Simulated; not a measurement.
## Elastic response of amorphous Si (76 atoms)

Aim: relax amorphous Si (76 atoms), then change its volume and shape to read moduli from the stress.

Method: Kohn-Sham DFT, RPBE, PAW (set soft_1), plane waves.

**1. The structure**

The cell holds 76 atoms: 76 Si. Its edges and angles: a = 11.660 Å, b = 11.660 Å, c = 11.660 Å, α = 90.0°, β = 90.0°, γ = 90.0°. 76 atoms (76 Si) placed at random at 2.24 g/cm³, melted at 2500 K for 10 ps at fixed volume with the modified Tersoff potential (Kumagai, Izumi, Hara and Sakai, Comput. Mater. Sci. 39, 457 (2007)). Quenched from 2500 K to 100 K at 50 K/ps and fixed volume, annealed at 700 K for 50 ps, held 5 ps, then minimised at fixed cell.

What the set-up can't give: The quench rate of 50 K/ps is many orders above laboratory rates, so the cell is likely richer in defects and strain than a real sample. The network of bonds at the start is that of the classical potential that made the cell, and needn't be the one that DFT or experiment would give. Only the Γ point is sampled.

**2. Single point at the start**

The forces at the start show how far the geometry lies from a minimum of this functional.

Input file input.yaml:

```yaml
crystal:
  lattice:
    - [11.6597, 0.0, 0.0]
    - [0.0, 11.6597, 0.0]
    - [0.0, 0.0, 11.6597]
  atoms:
    - { symbol: Si, position: [0.85202, 0.8858, 0.23826] }
    - { symbol: Si, position: [0.79083, 0.18368, 0.2091] }
    - { symbol: Si, position: [0.68373, 0.27191, 0.95416] }
    - { symbol: Si, position: [0.98452, 0.37497, 0.37721] }
    - { symbol: Si, position: [0.89866, 0.82166, 0.05024] }
    - { symbol: Si, position: [0.78322, 0.77888, 0.54401] }
    - { symbol: Si, position: [0.07832, 0.68312, 0.39723] }
    - { symbol: Si, position: [0.2153, 0.88086, 0.96605] }
    - { symbol: Si, position: [0.03884, 0.51787, 0.51288] }
    - { symbol: Si, position: [0.0348, 0.17204, 0.00271] }
    - { symbol: Si, position: [0.72449, 0.69652, 0.87048] }
    - { symbol: Si, position: [0.29861, 0.09381, 0.26478] }
    - { symbol: Si, position: [0.40261, 0.63616, 0.89582] }
    - { symbol: Si, position: [0.85763, 0.68452, 0.71039] }
    - { symbol: Si, position: [0.57104, 0.49904, 0.52895] }
    - { symbol: Si, position: [0.62487, 0.10942, 0.59172] }
    - { symbol: Si, position: [0.49855, 0.57622, 0.18829] }
    - { symbol: Si, position: [0.27192, 0.48469, 0.9319] }
    - { symbol: Si, position: [0.47886, 0.93846, 0.77967] }
    - { symbol: Si, position: [0.45933, 0.99472, 0.5831] }
    - { symbol: Si, position: [0.21641, 0.71469, 0.65792] }
    - { symbol: Si, position: [0.46498, 0.14421, 0.80991] }
    - { symbol: Si, position: [0.80904, 0.96261, 0.93245] }
    - { symbol: Si, position: [0.04228, 0.75951, 0.75956] }
    - { symbol: Si, position: [0.11711, 0.56198, 0.03903] }
    - { symbol: Si, position: [0.80875, 0.38934, 0.26997] }
    - { symbol: Si, position: [0.6314, 0.8766, 0.90256] }
    - { symbol: Si, position: [0.93776, 0.08933, 0.48332] }
    - { symbol: Si, position: [0.49606, 0.87132, 0.42318] }
    - { symbol: Si, position: [0.69463, 0.35674, 0.43927] }
    - { symbol: Si, position: [0.1192, 0.01122, 0.55011] }
    - { symbol: Si, position: [0.26352, 0.80266, 0.16055] }
    - { symbol: Si, position: [0.18688, 0.82965, 0.48688] }
    - { symbol: Si, position: [0.37508, 0.44677, 0.48269] }
    - { symbol: Si, position: [0.22131, 0.50913, 0.60849] }
    - { symbol: Si, position: [0.56705, 0.20222, 0.42171] }
    - { symbol: Si, position: [0.19473, 0.38538, 0.77025] }
    - { symbol: Si, position: [0.60135, 0.70042, 0.49033] }
    - { symbol: Si, position: [0.8713, 0.02579, 0.75133] }
    - { symbol: Si, position: [0.54685, 0.88259, 0.08515] }
    - { symbol: Si, position: [0.29331, 0.11792, 0.56972] }
    - { symbol: Si, position: [0.65217, 0.24985, 0.74863] }
    - { symbol: Si, position: [0.33676, 0.51728, 0.29283] }
    - { symbol: Si, position: [0.06438, 0.74582, 0.96015] }
    - { symbol: Si, position: [0.09576, 0.32884, 0.21099] }
    - { symbol: Si, position: [0.29778, 0.3318, 0.22769] }
    - { symbol: Si, position: [0.8593, 0.22667, 0.73189] }
    - { symbol: Si, position: [0.42695, 0.72402, 0.07743] }
    - { symbol: Si, position: [0.05594, 0.96184, 0.73434] }
    - { symbol: Si, position: [0.80817, 0.5994, 0.25217] }
    - { symbol: Si, position: [0.88471, 0.48607, 0.66301] }
    - { symbol: Si, position: [0.17975, 0.62928, 0.22654] }
    - { symbol: Si, position: [0.93462, 0.06498, 0.28529] }
    - { symbol: Si, position: [0.49468, 0.20108, 0.99857] }
    - { symbol: Si, position: [0.83095, 0.14505, 0.0145] }
    - { symbol: Si, position: [0.99117, 0.375, 0.80633] }
    - { symbol: Si, position: [0.80462, 0.4215, 0.05806] }
    - { symbol: Si, position: [0.27233, 0.19211, 0.76019] }
    - { symbol: Si, position: [0.7852, 0.98448, 0.57281] }
    - { symbol: Si, position: [0.00204, 0.38583, 0.01854] }
    - { symbol: Si, position: [0.586, 0.55457, 0.85806] }
    - { symbol: Si, position: [0.5752, 0.45737, 0.0366] }
    - { symbol: Si, position: [0.6452, 0.88702, 0.26419] }
    - { symbol: Si, position: [0.81258, 0.63463, 0.0458] }
    - { symbol: Si, position: [0.10369, 0.12672, 0.19145] }
    - { symbol: Si, position: [0.87008, 0.28442, 0.53095] }
    - { symbol: Si, position: [0.15736, 0.0637, 0.87732] }
    - { symbol: Si, position: [0.6188, 0.09418, 0.26287] }
    - { symbol: Si, position: [0.36657, 0.24282, 0.42031] }
    - { symbol: Si, position: [0.63289, 0.67817, 0.29262] }
    - { symbol: Si, position: [0.38833, 0.3638, 0.04785] }
    - { symbol: Si, position: [0.8898, 0.74104, 0.37274] }
    - { symbol: Si, position: [0.31149, 0.89816, 0.33642] }
    - { symbol: Si, position: [0.46108, 0.06266, 0.1376] }
    - { symbol: Si, position: [0.66977, 0.44841, 0.70121] }
    - { symbol: Si, position: [0.32818, 0.80442, 0.81206] }
kpoints:
  mp_grid: { grid: [1, 1, 1] }
hamiltonian:
  xc: rpbe
  pseudopotentials: { kind: paw, paw: { folder: soft_1 } }
scf:
  occupations: { method: fermi_dirac, width: 0.05 }
output:
  forces: true
```

Run with:

```
$ dft run input.yaml --threads 4 --pin off --max-ram 8192MiB --backend cpu --events-out ev --progress --plain --runs-dir out
```

Numbers of over 12 decimals in the logs are rounded to 6 here.

Log:

```text
[...]
Pseudopotentials: kind: paw
Pseudopotential: Si, paw, valence charge 4, recommended cutoff 420 eV (normal), soft_1/Si.paw
[...]
Crystal: 76 atoms, lattice volume = 1585.120 Å³
Basis set: ecut = 420 eV, 31103 PW (Γ), exchange–correlation on 160×160×160 points (8 copies of the dense FFT grid, shifted against one another)
Bands: 228, of which v1, the nominal top of the filled ones, is band 152 counted from 1 (151 counted from 0)
Symmetry: 1 space group operations
Space group: P1 (ITA 1), of the structure as read, at distance tolerance 1.2e-4 Å
k-points: 1
[...]
Initial density: superposition of atomic densities (chi_scale 0.1, normalization cell)
Initial wavefunctions: pseudopotential atomic-orbital guess
[...]
SCF iter   1: F=—  HF=-48542.194159 eV  |F-HF|=—  |Δ(HF+E_count)|=         —  Δρ=4.16e-2  dr2=3.23e1  ethr=3.10e-3  ⟨swp⟩=6.0  Hψ=1106  notcnv=0  defer=47
preconditioner: auto → Resta (q_TF=auto, 2.072 Å⁻¹)  ε∞=5.6  [insulator: Δε(μ)=0.193 eV  Ē_g=7.611 eV  σ=0.050 eV  W_gap=0.75  n_scr=250 (ndim 8)  ℏωp=16.3 eV  f_vac=0.000  D(μ)=10.15/eV (n_scr^D=26)  ε∞_Penn≈5.6]
[...]
SCF iter  10: F=—  HF=-48535.874524 eV  |F-HF|=—  |Δ(HF+E_count)|=   8.65e-6  Δρ=2.90e-6  dr2=3.80e-7  ethr=1.43e-9  ⟨swp⟩=2.0  Hψ=330  notcnv=0  defer=53
SCF iter  11: F=-48535.874524 eV  HF=-48535.874524 eV  |F-HF|=4.89e-8  |Δ(HF+E_count)|=   6.20e-7  Δρ=1.08e-6  dr2=5.67e-8  ethr=3.29e-11  ⟨swp⟩=5.0  Hψ=757  notcnv=0
SCF 1 converged in 11 iterations: F = -48535.874524 eV  dr2 = 5.67e-8
[...]
SCF converged after 11 iterations
Free energy (F): -48535.874524 eV
Harris-Foulkes:  -48535.874524 eV  (|F-HF|=4.89e-8)
Internal energy: -48535.717345 eV  (E = F + TS)
E sigma→0 (E₀):  -48535.795935 eV
Entropy (-TS):   -0.157179 eV (-2.068 meV/atom)
Fermi energy:    5.992622 eV
--- Per-component energies (eV) ---
[...]
Σ components = -48535.874524   (vs F -48535.874524, Δ=0.00e0)
--- Forces (eV/Å), atoms counted from 1 ---
  atom   1  Si     0.23870322     0.07407768     0.41208985
  atom   2  Si     0.14891622    -0.01426629     0.12625820
  atom   3  Si     0.55485240     0.13525048    -0.20353181
  atom   4  Si     0.29096822    -0.01366120     0.27353354
[...]
atom  76  Si     0.06979145    -0.28351907    -0.15533901
  max |Σ_I F_I| component: 2.44e-5 eV/Å
```

Wall time 3.3 s (4 threads of AMD EPYC 9B45 (Zen 5), shared host); peak memory 1.4 GiB; 12 s of CPU time.

Reading the cycles: dr2 is the Hartree energy of the density residual (eV), the measure of convergence; HF is the Harris–Foulkes estimate of the energy, which meets the free energy F at convergence.

The r.m.s. force at the start is 0.22 eV/Å.

**3. Cell and atoms relaxed**

Cell and atoms are freed together, to release stress as well as forces.

Input file input.yaml:

```yaml
crystal:
  lattice:
    - [11.6597, 0.0, 0.0]
    - [0.0, 11.6597, 0.0]
    - [0.0, 0.0, 11.6597]
  atoms:
    [... the 76 atom lines of step 2 ...]
kpoints:
  mp_grid: { grid: [1, 1, 1] }
hamiltonian:
  xc: rpbe
  pseudopotentials: { kind: paw, paw: { folder: soft_1 } }
scf:
  occupations: { method: fermi_dirac, width: 0.05 }
output:
  forces: true
relax:
  f_tol: 0.05
  max_steps: 150
  cell: {}
```

Log:

```text
[...]
Crystal: 76 atoms, lattice volume = 1585.120 Å³
Basis set: ecut = 420 eV, 31103 PW (Γ), exchange–correlation on 160×160×160 points (8 copies of the dense FFT grid, shifted against one another)
Bands: 228, of which v1, the nominal top of the filled ones, is band 152 counted from 1 (151 counted from 0)
Symmetry: 1 space group operations
[...]
k-points: 1
[...]
SCF iter   1: F=—  HF=-48542.194160 eV  |F-HF|=—  |Δ(HF+E_count)|=         —  Δρ=4.16e-2  dr2=3.23e1  ethr=3.10e-3  ⟨swp⟩=6.0  Hψ=1106  notcnv=0  defer=47
[...]
SCF iter  11: F=-48535.874524 eV  HF=-48535.874524 eV  |F-HF|=4.88e-8  |Δ(HF+E_count)|=   6.20e-7  Δρ=1.08e-6  dr2=5.69e-8  ethr=3.29e-11  ⟨swp⟩=5.0  Hψ=757  notcnv=0
SCF 1 converged in 11 iterations: F = -48535.874524 eV  dr2 = 5.69e-8
[...]
relax step   1: F+E_penalty+E_count = -48535.87452439 eV  Δ(F+E_penalty+E_count) = +0.000e0 eV  max|allowed force component| = 6.921e-1 eV/Å  Δτ_max = 0.0000 Å  P = +0.350 GPa  Ω = 1585.120 Å³  (11 SCF iters, dr2 threshold 1.00e-7 eV, accepted)
[...]
relax step   2: F+E_penalty+E_count = -48536.82134851 eV  Δ(F+E_penalty+E_count) = -9.468e-1 eV  max|allowed force component| = 3.273e-1 eV/Å  Δτ_max = 0.1662 Å  P = -0.173 GPa  Ω = 1593.444 Å³  energy of the carried Pulay correction = -1.831e-4 eV  (7 SCF iters, dr2 threshold 7.60e-6 eV, accepted)
[...]
relax step   3: F+E_penalty+E_count = -48537.11304815 eV  Δ(F+E_penalty+E_count) = -2.917e-1 eV  max|allowed force component| = 5.790e-1 eV/Å  Δτ_max = 0.2000 Å  P = +0.117 GPa  Ω = 1588.547 Å³  energy of the carried Pulay correction = -7.548e-5 eV  (8 SCF iters, dr2 threshold 6.70e-6 eV, accepted)
[...]
relax step   4: F+E_penalty+E_count = -48537.22305304 eV  Δ(F+E_penalty+E_count) = -1.100e-1 eV  max|allowed force component| = 1.686e-1 eV/Å  Δτ_max = 0.0516 Å  P = +0.005 GPa  Ω = 1589.847 Å³  energy of the carried Pulay correction = -1.041e-4 eV  (7 SCF iters, dr2 threshold 7.60e-6 eV, accepted)
[...]
relax step   5: F+E_penalty+E_count = -48537.17498339 eV  Δ(F+E_penalty+E_count) = +4.807e-2 eV  max|allowed force component| = 4.203e-1 eV/Å  Δτ_max = 0.2000 Å  P = +0.200 GPa  Ω = 1583.590 Å³  energy of the carried Pulay correction = +3.375e-5 eV  (9 SCF iters, dr2 threshold 1.78e-6 eV, rejected (line search))
[...]
relax step   6: F+E_penalty+E_count = -48537.26373027 eV  Δ(F+E_penalty+E_count) = -4.068e-2 eV  max|allowed force component| = 3.630e-2 eV/Å  Δτ_max = 0.0919 Å  P = +0.005 GPa  Ω = 1588.773 Å³  energy of the carried Pulay correction = -8.046e-5 eV  (13 SCF iters, accepted)
[...]
relax step   7: F+E_penalty+E_count = -48537.26364345 eV  Δ(F+E_penalty+E_count) = +8.682e-5 eV  max|allowed force component| = 3.630e-2 eV/Å  Δτ_max = 0.0000 Å  P = +0.005 GPa  Ω = 1588.773 Å³  stress off target by 3.64e-2 GPa  SCF on the basis re-selected at this cell (its energy is not comparable with the rows above)  (5 SCF iters)
basis re-selected at this cell: Δ(F+E_penalty+E_count) = +8.682e-5 eV, ΔP = +0.000 GPa vs the last step (what re-selecting the basis moved, of the pressure what is left beyond the Pulay correction that the steps carried, after the strain that the cell walked since its last selection, [...]
SCF converged after 5 iterations
Free energy (F): -48537.263643 eV
[...]
Internal energy: -48537.161617 eV  (E = F + TS)
E sigma→0 (E₀):  -48537.212630 eV
Entropy (-TS):   -0.102027 eV (-1.342 meV/atom)
Fermi energy:    5.953740 eV
[...]
--- Forces (eV/Å), atoms counted from 1 ---
  atom   1  Si    -0.00079010     0.00696113    -0.01810635
  atom   2  Si     0.00325972     0.00086090     0.01027733
  atom   3  Si    -0.01864252    -0.00435870    -0.00992865
  atom   4  Si     0.00971241    -0.01785182    -0.00932112
  atom   5  Si     0.01466100    -0.00550175     0.01374715
  atom   6  Si    -0.00418733    -0.00700109    -0.00363791
  atom   7  Si    -0.00331075     0.01124327     0.00752849
  atom   8  Si    -0.01028790    -0.00951151    -0.00576018
  atom   9  Si     0.00272775     0.00145637     0.01013251
  atom  10  Si     0.00966441     0.02814967    -0.00393561
  atom  11  Si    -0.00512963    -0.00530682     0.00759230
  atom  12  Si    -0.01395210     0.00028443    -0.00684149
  atom  13  Si     0.00390315     0.00565595    -0.00425206
  atom  14  Si     0.00854412    -0.00907568     0.00189825
[...]
atom  75  Si    -0.00189522     0.00000720    -0.00480388
  atom  76  Si     0.00486961    -0.00973251     0.00523681
  max |Σ_I F_I| component: 1.97e-6 eV/Å
--- Stress (GPa, compression-positive) ---
        0.035188      -0.003728      -0.006223
       -0.003728       0.005319       0.003428
       -0.006224       0.003428      -0.024233
  P = ⅓ Tr σ = 0.0054 GPa (0.054 kbar)
--- Relaxed structure (6 steps of the walk, 5 accepted, 1 SCFs on fresh bases) ---
  F+E_penalty+E_count = -48537.26364345 eV   max|allowed force component| = 3.630e-2 eV/Å   (the final SCF, on the basis selected at the relaxed cell)
  cell:  # Å, volume = 1588.7733 Å³
    - [11.533161, 0.039012, 0.094747]
    - [0.039012, 11.771540, 0.020625]
    - [0.094747, 0.020625, 11.703489]
  atoms:
    - { symbol: Si, position: [0.861520, 0.885379, 0.231288] }
    - { symbol: Si, position: [0.792680, 0.188383, 0.208039] }
    - { symbol: Si, position: [0.704127, 0.265564, 0.943869] }
    - { symbol: Si, position: [0.986731, 0.374542, 0.388095] }
[...]
- { symbol: Si, position: [0.331447, 0.799187, 0.810804] }
```

It took 21 s on 4 threads; peak memory 1.4 GiB.

The relaxation converged after 6 steps, with a largest force component of 0.036 eV/Å.

(Continued in part 2 of 3.)

[Logs are printed without paths, hosts, clocks, repeated set-up lines and the standing remarks that a program may print on its own settings, such as how far it seeks lower states.]

[Hosts, paths, dates, database ids (printed as entryN), source tags and the programs' standing remarks are cut or masked in the printed files.]
